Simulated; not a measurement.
# CaF2 (Fm-3m): the host for defect calculations

Aim: the runs on the perfect crystal CaF2 (Fm-3m) that a defect calculation needs first.

Calculated with an electronic-structure code; plane-wave PAW DFT, PBE; relaxation of the defect-free supercell in its symmetry, in the first sound run; inputs show where later runs differ.

Most raw output is cut from this account.

### 1. The structure

It takes space group Fm-3m (No. 225, cubic). The conventional cell has a = 5.512 Å, b = 5.512 Å, c = 5.512 Å, α = 90.00°, β = 90.00°, γ = 90.00°. Nearest to Ca lie 8 F at 2.39 Å. Nearest to F lie 4 Ca at 2.39 Å. Farther neighbours and most contacts between anions are not listed.

### 2. Defect free supercell relaxed in its symmetry

This cell, the one that will hold the defects, is built from the relaxed host. Symmetry fixes every atom, so this run gives the energy of the symmetric cell at the supercell's k-points, the reference for the test of stability.

pristine.symmetric/input.yaml reads:

```yaml
crystal:
  lattice:
    - [0.0, 5.5117591402, 5.5117591402]
    - [5.5117591402, 0.0, 5.5117591402]
    - [5.5117591402, 5.5117591402, 0.0]
  atoms:
    - { symbol: Ca, position: [0.0, 0.0, 0.0] }
    - { symbol: F, position: [0.375, 0.375, 0.375] }
    - { symbol: F, position: [0.125, 0.125, 0.125] }
    - { symbol: Ca, position: [0.0, 0.0, 0.5] }
    - { symbol: F, position: [0.375, 0.375, 0.875] }
    - { symbol: F, position: [0.125, 0.125, 0.625] }
    - { symbol: Ca, position: [0.0, 0.5, 0.0] }
    - { symbol: F, position: [0.375, 0.875, 0.375] }
    - { symbol: F, position: [0.125, 0.625, 0.125] }
    - { symbol: Ca, position: [0.0, 0.5, 0.5] }
    - { symbol: F, position: [0.375, 0.875, 0.875] }
    - { symbol: F, position: [0.125, 0.625, 0.625] }
    - { symbol: Ca, position: [0.5, 0.0, 0.0] }
    - { symbol: F, position: [0.875, 0.375, 0.375] }
    - { symbol: F, position: [0.625, 0.125, 0.125] }
    - { symbol: Ca, position: [0.5, 0.0, 0.5] }
    - { symbol: F, position: [0.875, 0.375, 0.875] }
    - { symbol: F, position: [0.625, 0.125, 0.625] }
    - { symbol: Ca, position: [0.5, 0.5, 0.0] }
    - { symbol: F, position: [0.875, 0.875, 0.375] }
    - { symbol: F, position: [0.625, 0.625, 0.125] }
    - { symbol: Ca, position: [0.5, 0.5, 0.5] }
    - { symbol: F, position: [0.875, 0.875, 0.875] }
    - { symbol: F, position: [0.625, 0.625, 0.625] }
basis:
  ecutwfc: 420
  xc_grid: 2
hamiltonian:
  xc: pbe
kpoints:
  mp_grid: { grid: [1, 1, 1] }
scf:
  occupations: { method: fermi_dirac, width: 0.01 }
  max_iter: 100
  lower_state_search: "off"
output:
  forces: true
relax:
  f_tol: 0.015
  max_steps: 60
  escape_saddle: false
checkpoint:
  write: "../pristine.symmetric.run"
  compress: false
  write_wavefunctions: false
  write_every: 100000
```

The run is started by

```bash
$ dft run input.yaml --threads 4 --pin off --max-ram 9420MiB --backend cpu --events-out ev --progress --plain --runs-dir out
```

It took 3.5 s on 4 threads of Arm Neoverse V1, shared host; peak memory 0.44 GiB; 6.3 s of CPU time.

The forces vanish from the start, and no atom moves.

### 3. Defect free supercell relaxed from displaced atoms

This step: plane-wave PAW DFT, PBE; relaxation of the defect-free supercell from random displacements, a test of the host's stability.

pristine.rattled/input.yaml, as its differences from pristine.symmetric/input.yaml of step 2:

```diff
@@ -45,6 +45,6 @@
   f_tol: 0.015
-  max_steps: 60
-  escape_saddle: false
+  max_steps: 120
+  random_displacement: { amplitude: 0.06, seed: 74 }
 checkpoint:
-  write: "../pristine.symmetric.run"
+  write: "../pristine.rattled.run"
   compress: false
```

The job ended after 4.9 s (4 threads; peak memory 0.45 GiB; 14 s of CPU time).

Relaxation path:

| step | energy less that of the first step (eV) | largest force component (eV/Å) |
| --- | --- | --- |
| 1 | 0.0000 | 0.4510 |
| 2 | -0.1715 | 0.2679 |
| 3 | -0.2226 | 0.0066 |
| 4 | -0.2226 | 0.0066 |

The relaxed structure:

```xyz
24
Lattice="0.0000 5.5118 5.5118 5.5118 0.0000 5.5118 5.5118 5.5118 0.0000" Properties=species:S:1:pos:R:3 pbc="T T T"
Ca   -0.0051    0.0063    0.0076
F     4.1281    4.1361    4.1377
F     1.3730    1.3821    1.3825
Ca    2.7512    2.7623    0.0067
F     6.8855    6.8992    4.1388
F     4.1302    4.1419    1.3816
Ca    2.7510    0.0070    2.7629
F     6.8869    4.1369    6.9002
F     4.1301    1.3815    4.1437
Ca    5.5075    2.7619    2.7626
F     9.6403    6.8973    6.9003
F     6.8835    4.1440    4.1441
Ca   -0.0046    2.7619    2.7637
F     4.1288    6.8987    6.9002
F     1.3723    4.1425    4.1459
Ca    2.7508    5.5168    2.7640
F     6.8856    9.6494    6.9007
F     4.1297    6.8926    4.1434
Ca    2.7516    2.7618    5.5199
F     6.8856    6.8990    9.6498
F     4.1310    4.1426    6.8943
Ca    5.5067    5.5178    5.5192
F     9.6402    9.6488    9.6492
F     6.8855    6.8924    6.8933
```

The relaxation ends 9.3 meV an atom lower than the displaced start, with a largest force component of 0.0066 eV/Å.

### 4. Host on a dense mesh

This step: plane-wave PAW DFT, PBE; single point of the defect-free host, a test of the k-point sampling.

System of this step: CaF2 (Fm-3m). The structure is cubic, space group Fm-3m (No. 225). The conventional cell has a = 5.512 Å, b = 5.512 Å, c = 5.512 Å, α = 90.00°, β = 90.00°, γ = 90.00°. Nearest to Ca lie 8 F at 2.39 Å. Nearest to F lie 4 Ca at 2.39 Å. Farther neighbours and most contacts between anions are not listed.

dense/input.yaml reads:

```yaml
crystal:
  lattice:
    - [0.0, 2.7558795701, 2.7558795701]
    - [2.7558795701, 0.0, 2.7558795701]
    - [2.7558795701, 2.7558795701, 0.0]
  atoms:
    - { symbol: Ca, position: [0.0, 0.0, 0.0] }
    - { symbol: F, position: [0.75, 0.75, 0.75] }
    - { symbol: F, position: [0.25, 0.25, 0.25] }
basis:
  ecutwfc: 420
  xc_grid: 2
hamiltonian:
  xc: pbe
kpoints:
  mp_grid: { grid: [9, 9, 9] }
scf:
  occupations: { method: fermi_dirac, width: 0.01 }
  max_iter: 100
  lower_state_search: "off"
checkpoint:
  write: "../dense.run"
  compress: false
  write_wavefunctions: false
  write_every: 100000
```

It took 0.97 s on 4 threads; peak memory 0.28 GiB.

### 5. Defect free supercell at the zone centre

The supercell is run at the zone centre, to see how far that sampling misses the dense mesh.

System of this step: CaF2 (Fm-3m). The structure is cubic, space group Fm-3m (No. 225). The conventional cell has a = 5.512 Å, b = 5.512 Å, c = 5.512 Å, α = 90.00°, β = 90.00°, γ = 90.00°. Nearest to Ca lie 8 F at 2.39 Å. Nearest to F lie 4 Ca at 2.39 Å. Farther neighbours and most contacts between anions are not listed.

pristine.sampling_gamma/input.yaml, as its differences from pristine.rattled/input.yaml of step 3:

```diff
@@ -41,10 +41,4 @@
   lower_state_search: "off"
-output:
-  forces: true
-relax:
-  f_tol: 0.015
-  max_steps: 120
-  random_displacement: { amplitude: 0.06, seed: 74 }
 checkpoint:
-  write: "../pristine.rattled.run"
+  write: "../pristine.sampling_gamma.run"
   compress: false
```

Wall time 1.6 s (4 threads); peak memory 0.43 GiB; 3.9 s of CPU time.

### 6. Defect free supercell at the quarter point

The supercell is run at one point off the zone centre, to see how far that sampling misses the dense mesh.

pristine.sampling_quarter/input.yaml, as its differences from pristine.sampling_gamma/input.yaml of step 5:

```diff
@@ -36,3 +36,3 @@
 kpoints:
-  mp_grid: { grid: [1, 1, 1] }
+  mp_grid: { grid: [1, 1, 1], shift: [0.25, 0.25, 0.25] }
 scf:
@@ -42,3 +42,3 @@
 checkpoint:
-  write: "../pristine.sampling_gamma.run"
+  write: "../pristine.sampling_quarter.run"
   compress: false
```

Run time: 1.7 s. Hardware: 4 threads; peak memory 0.51 GiB; 4.4 s of CPU time.

### 7. Results

| Quantity | Value |
| --- | --- |
| supercell relaxed in its symmetry less the displaced and relaxed one | 0.000 eV |
| energy an atom at the zone centre alone less that on the dense mesh | 0.011 eV |
| energy an atom at one point at (¼, ¼, ¼) less that on the dense mesh | 0.005 eV |

Step 3: The energy fell by 0.223 eV from the randomly displaced start; against the sites as typed, F15 ends farthest off, by 0.01 Å, once the mean shift is taken out. The displaced cell ends within 0.01 eV of the symmetric one relaxed in its symmetry, so no lower structure shows in this supercell. All at zero temperature.

[Logs are printed without paths, hosts, clocks, repeated set-up lines and the standing remarks that a program may print on its own settings, such as how far it seeks lower states.]

[Hosts, paths, dates, database ids (printed as entryN), source tags and the programs' standing remarks are cut or masked in the printed files.]

[Runs of the host that timed out are not shown.]

[For some hosts the program warned that the k-mesh of the response run may be too coarse for force constants and the static dielectric constant; such warnings are not always shown.]
